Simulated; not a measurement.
# B_i (void) in C (Fd-3m), charge +1, part 2 of 2

Wanted: the geometry of B_i (void) at charge +1 in C (Fd-3m), and the states that it brings. We take a cell of 128 host atoms with 1 B put in.

Plane-wave PAW DFT, PBEsol; relaxation and single points of a defect supercell at fixed charge in a uniform background.

So far. Step 2 (Relaxing the atoms, PBEsol): Among the bonds that opened: C63–C32 1.54 to 2.20 Å; C63–C56 1.54 to 2.20 Å.

## (3) Single point

Level of this step: plane-wave PAW DFT, PBEsol; single point of a charged defect supercell on the structure relaxed with PBEsol; PAW set soft_1.

The relaxed structure is kept and the sampling changed to a 2×2×2 shifted mesh. This run also reports how far each state near the gap is spread.

The sampling is now a 2×2×2 shifted mesh.

qp1.point/input.yaml reads:

```yaml
crystal:
  checkpoint: "../qp1.relax.run"
  host: checkpoint
total_charge: 1
basis:
  ecutwfc: 420
  xc_grid: 2
hamiltonian:
  xc: pbesol
  pseudopotentials: { kind: paw, paw: { folder: soft_1 }, xc_functional: pbe }
kpoints:
  mp_grid: { grid: [2, 2, 2], shift: [0.5, 0.5, 0.5] }
scf:
  occupations: { method: fermi_dirac, width: 0.01 }
  max_iter: 60
output:
  forces: true
  eigenvalues: true
  charged_corrections:
    epsilon: 5.87
    static_epsilon: 5.87
    defect_position: [0.1875, 0.6875, 0.6875]
  eigenstates: { localisation: true }
  populations: true
  band_densities: [{ bands: [v1, v1] }, { bands: [c1, c1] }]
  write_density: true
  write_potential: true
  volumetric_format: npy
checkpoint:
  read: "../qp1.relax.run"
  write: "../qp1.point.run"
  compress: false
  write_wavefunctions: false
  write_every: 100000
```

Run with:

```bash
dft run input.yaml --threads 4 --pin off --max-ram 7536MiB --backend cpu --events-out ev --progress --plain --runs-dir out
```

Numbers of over 12 decimals in the logs are rounded to 6 here.

The program printed:

```text
[...]
crystal.checkpoint: the structure is that of <dir>, a `relax` run, at its step 23: its result, under pbesol at a charge of 1 e; 129 atoms read, 0 with a starting moment; crystal.structure_sha256 for this input is
[...]
Crystal: 129 atoms, lattice volume = 718.100 Å³
Basis set: ecut = 420 eV, 14163 PW (Γ), exchange–correlation on 144×144×144 points (8 copies of the dense FFT grid, shifted against one another)
Bands: 386, of which v1, the nominal top of the filled ones, is band 257 counted from 1 (256 counted from 0)
Symmetry: 1 space group operations
[...]
k-points: 4 of 8 (time reversal used)
[...]
iter 1 solved again at ethr=6.01e-6 eV; its pass at ethr=3.10e-3 eV (dr2=3.09e-2 eV) is discarded
[...]
SCF iter   6: F=-31730.210634 eV  HF=-31730.210634 eV  |F-HF|=9.03e-9  |Δ(HF+E_count)|=   1.04e-7  Δρ=2.19e-6  dr2=2.68e-8  ethr=1.95e-11  ⟨swp⟩=14.0  Hψ=10276  notcnv=0
SCF 1 converged in 6 iterations: F = -31730.210634 eV  dr2 = 2.68e-8
[...]
SCF converged after 6 iterations
Free energy (F): -31730.210634 eV
[...]
Internal energy: -31730.210634 eV  (E = F + TS)
E sigma→0 (E₀):  -31730.210634 eV
Fermi energy:    14.118615 eV
[...]
--- Forces (eV/Å), atoms counted from 1 ---
  atom   1  C      0.03347765     0.03724100     0.03804842
  atom   2  C     -0.03102212    -0.03731296    -0.03215842
  [... 21 atoms left out ...]
  atom  24  C     -0.03492514    -0.03320748    -0.01333754
  [... 5 atoms left out ...]
  atom  30  C     -0.04456313    -0.02486071    -0.02570770
  atom  31  C      0.08741739     0.01668670     0.00857711
  atom  32  C      0.02762210    -0.20828550    -0.09792961
  [... 21 atoms left out ...]
  atom  54  C     -0.02607710    -0.04426978    -0.02718728
  atom  55  C      0.01693705     0.08541040     0.00964361
  atom  56  C     -0.20490854     0.02440068    -0.09341596
  [... 4 atoms left out ...]
  atom  61  C      0.03720831     0.03805702     0.04559320
  atom  62  C     -0.09744119    -0.10152752    -0.06152746
  [... 66 atoms left out ...]
  atom 129  B      0.03172433     0.03525925     0.21736335
  max |Σ_I F_I| component: 1.06e-4 eV/Å
--- Charged-cell corrections in eV (Makov–Payne, q = +1.000 e, ε = 5.870) ---
[...]
E_corr1          = +0.395605  (monopole, q²α_M/2εL)
[...]
--- Band table (eV) ---
[...]
[... further k-points left out ...]
--- Löwdin populations: 129 sites ---
  site symbol       q [e]
     0      C      3.9823
     1      C      3.9823
  [... 21 atoms left out ...]
    23      C      3.9898
  [... 5 atoms left out ...]
    29      C      3.9854
    30      C      3.9581
    31      C      4.0666
  [... 21 atoms left out ...]
    53      C      3.9854
    54      C      3.9581
    55      C      4.0665
  [... 4 atoms left out ...]
    60      C      4.0033
    61      C      3.9600
  [... 66 atoms left out ...]
   128      B      2.7470
  spilling = 0.003312 (of n_electrons = 514.000000)
--- Band densities, each state counted as filled ---
  window                                       electrons  max residual (eV)  cut levels
  bands: [v1, v1]                               2.000000             2.9e-9           0
  bands: [c1, c1]                               2.000000             1.9e-4           0
```

Wall time 2.2 min (4 threads of Arm Neoverse V1, shared host); peak memory 4.8 GiB; 8.5 min of CPU time.

The column dr2 measures how far the density is from self-consistency, as an energy; F and HF (Harris–Foulkes) agree once it is small.

Under PBEsol at a 2×2×2 shifted mesh the largest force component on this structure is 0.22 eV/Å, so it isn't at rest in these settings.

From eigenstates.tsv, first k-point; energies on the run's zero. The participation number counts the atoms that a state is spread over, of 129; bands count from 0.

| spin | band | energy (eV) | occupation | participation | largest share on | share |
| --- | --- | --- | --- | --- | --- | --- |
| both | 251 | 12.362 | 2.00 | 124.8 | C20 | 0.01 |
| both | 252 | 12.387 | 2.00 | 121.7 | C63 | 0.02 |
| both | 253 | 12.658 | 2.00 | 26.7 | B129 | 0.11 |
| both | 254 | 12.915 | 2.00 | 120.1 | C32 | 0.02 |
| both | 255 | 13.382 | 2.00 | 125.8 | C65 | 0.01 |
| both | 256 | 13.448 | 2.00 | 126.5 | C32 | 0.01 |
| both | 257 | 14.789 | 0.00 | 4.6 | C63 | 0.45 |
| both | 258 | 16.605 | 0.00 | 5.6 | B129 | 0.41 |
| both | 259 | 18.008 | 0.00 | 112.5 | C64 | 0.02 |
| both | 260 | 18.096 | 0.00 | 116.6 | B129 | 0.02 |
| both | 261 | 18.209 | 0.00 | 122.8 | C7 | 0.01 |

Under PBEsol at the first k-point of a 2×2×2 shifted mesh, the highest filled state is spread over 127 of 129 atoms, and the lowest empty one, 1.34 eV above it, is spread over 5 of 129 atoms.

Valence electrons by atom (Löwdin), nearest atoms first, with the excess over far atoms of the same element, which can also hold differences between inequivalent host sites (the log counts sites from 0):

| atom | distance from the centre (Å) | electrons | excess |
| --- | --- | --- | --- |
| B129 | 1.25 | 2.747 | - |
| C61 | 1.52 | 4.003 | 0.022 |
| C31 | 1.62 | 3.958 | -0.023 |
| C55 | 1.62 | 3.958 | -0.023 |
| C30 | 1.78 | 3.985 | 0.004 |
| C54 | 1.78 | 3.985 | 0.004 |
| C24 | 1.83 | 3.990 | 0.009 |
| C32 | 1.90 | 4.067 | 0.085 |

Smooth density of the highest filled band in the ac plane at fractional y = 0.688, through the centre, with atoms of B within 0.45 Å of it.

Ten steps, logarithmic in the rise over the least value, from '_' (0.00 × 1e-2 Å⁻³) to '@' (3.34 × 1e-2 Å⁻³), each cell a mean:
```
::--::..__..--++++==::____..--==--..____..::::::..______
::..--====--..::----..______......________..::....__..::
::..++##%%**--......____..__..::............::....::....
::::++%%@@%%++--..____..------::::..--====----..::====--
==--==##@@@@##**==::__..==++**++--..--++****==--::==****
++==--==####******==..__::++****==::..--++**==--..--++**
--::--..--==--======..____..--==--::__..::--::::..__::--
__::::..__..::......__________....__________..::..______
__..::::....::::..____________....__________............
--::::....--====--..__..----::....__..------::..__..--==
**==::....--****++--....==****==..__..==++++==::....==++
++++--..__..==****==::__::++**++--..__::==++==::..__::==
::--::..____..--==--::____::====--::____..::::..______..
__......________....________..::::..________......______
__..........____....__....__..::::........__......______
::....__..------....__::--==--::....--====--....__..----
++==::__..==****==::__::==****==::__::++****--::....==++
++++--..__::++****==..__::++****--....--++++==::..__::==
----::..____..--==--..____..--==--..____..::--::..____..
__..::..________......______..::..________..::::..______
__::::....______....____..__......__........::....----::
--::::....::--::....__::--==--::....::--==--::..::==**++
++----....--++++==::__::==****==::__::==++++==::..==**##
====--..__::++****==..__::++****--..__::==++==::....--==
```
Columns run along a (10.1 Å), rows up along c (10.1 Å). Atoms in or near the plane, at fractional coordinates: B at (0.20, 0.80).

Smooth density of the lowest empty band in the ac plane at fractional y = 0.688, through the centre, with atoms of B within 0.45 Å of it.

Ten steps, logarithmic in the rise over the least value, from '0' (0.00 Å⁻³) to '9' (0.22 Å⁻³), each cell a mean:
```
2100000000110000000000000012
1001000000121000000000000012
1023200000123200000000000012
2024422123113420100000000001
1113444256632430210010100110
0101223268974221221000010111
0000011169997300121000000011
0000000037887520000000000000
0000000013566420000000000000
0000000000111100000000000000
0000000000123310000000000000
0000000001124430100000000000
0000000000122321220000000000
0000000000011100221000000000
0000000000000000111000000000
0000000000000000000000000000
0000000000000000000010000000
0000000000000000000000000000
0000000000000000000000110000
0000000000000000000000000000
0000000000000000000000000111
0000000000000000000000000111
0000000000000000000000000001
1000000000000000000000000001
```
Columns run along a (10.1 Å), rows up along c (10.1 Å). Atoms in or near the plane, at fractional coordinates: B at (0.20, 0.80).

Valence density in the ac plane at fractional y = 0.688, through the centre, with atoms of B within 0.45 Å of it. It is the smooth field of the valence electrons, not physical close to the nuclei.

Ten even steps from '_' (0.1 e/Å³) to '@' (1.6 e/Å³), each cell a mean:
```
==++--..____..==**==..____..==**==..____..==**==..____..
..::::..______..::::..______..::::..______..::::..______
__....::::..____________________....________......______
--::::--==--::....______..::::::......::----::......::--
%%++::::==----++--..____::++##**::....--**%%++::....--##
@@%%--....::--**++--..__..==%%@@++..__..==@@@@==..__::++
==++--..____..::--::..____..--**==..____..==**==..____..
..::::..________......________::::..______..::::..______
____..__________________________....__________....______
--::......::----..______..::::....__..::::::::......::--
%%++::....::**%%**::____::++##++::....::++%%++::....::**
@@@@==..__..==@@@@==..__..==%%@@++..__..==@@@@==..__..==
==**==..____..==++==..____..==**++..____..==**==..____..
..::::..______..::::..______..::::..______..::::..______
____....__________....__________....__________....______
::........::--::........::--::........::----........::--
%%++::....::**%%++::....--**%%++::....--**%%++::....::**
@@@@==..__..++@@@@==..__..==@@@@==..__..==@@@@==..__..==
==**==..____..==**==..____..==**==..____..==**==..____..
..::::..______..::::..______..::::..______..::::..______
__......__________....________......________......______
--::......::::::........::----::......::----::......::--
%%++::....::**##++::....--**%%++::....--**%%++::....--##
@@%%--..__..++@@@@==..__..++@@@@==..__..++@@@@==..__..++
```
Columns run along a (10.1 Å), rows up along c (10.1 Å). Atoms in or near the plane, at fractional coordinates: B at (0.20, 0.80).

## (4) Summary of results

```
charge                                                                 : +1
total moment                                                           : none, the run has no spin polarisation
energy gained in the first finished relaxation of this state as set up : 12.68 eV, from the start as set up
largest displacement from the places given at the start                : 1.25 Å
neighbours of B129                                                     : C 1.33, C 1.46, C 1.46, C 2.15, C 2.15, C 2.16, C 2.16, C 2.21, C 2.21 Å
correction by place-levels, image charge and alignment (PBEsol)        : 0.46 eV
highest filled state at the first k-point                              : spread over 127 of 129 atoms
lowest empty state at the first k-point                                : 1.34 eV above it, spread over 5 of 129 atoms
```

At charge +1 the cell relaxes by 12.68 eV from its start (a figure that depends in part on that start) in its first finished relaxation; after the last one (PBEsol) atoms stand up to 1.25 Å from the places given at the start; at the first k-point the highest filled state is spread over 127 of 129 atoms and the lowest empty one lies 1.34 eV above it. place-levels (PBEsol) holds charge +1 at 0 μB, and puts (+2/+1) at -1.14 eV and (+1/0) at 1.16 eV above the valence top, with a gap of 4.02 eV. The energy fell by 12.685 eV from the randomly displaced start; against the sites as typed, B129 ends farthest off, by 1.25 Å, once the mean shift is taken out. B129 ends 1.25 Å from where it was put, so the defect's name tells the start alone. Against a neutral run at the same places, place-levels reads the difference in charge as narrow (0.86 Å where it is widest against the cell, wide from 1.42 Å); the carrier so read can be that of either run. Keep in mind: PBEsol makes the gap too small and tends to spread out bound carriers; force components of up to 0.22 eV/Å remain in a run at the final settings.

[Logs are printed without paths, hosts, clocks, repeated set-up lines and the standing remarks that a program may print on its own settings, such as how far it seeks lower states.]

[Hosts, paths, dates, database ids (printed as entryN), source tags and the programs' standing remarks are cut or masked in the printed files.]

[A defect's name tells the site on which it was built; relaxed atoms can leave that site.]

[For some hosts the program warned that the k-mesh of the response run may be too coarse for force constants and the static dielectric constant; such warnings are not shown here.]
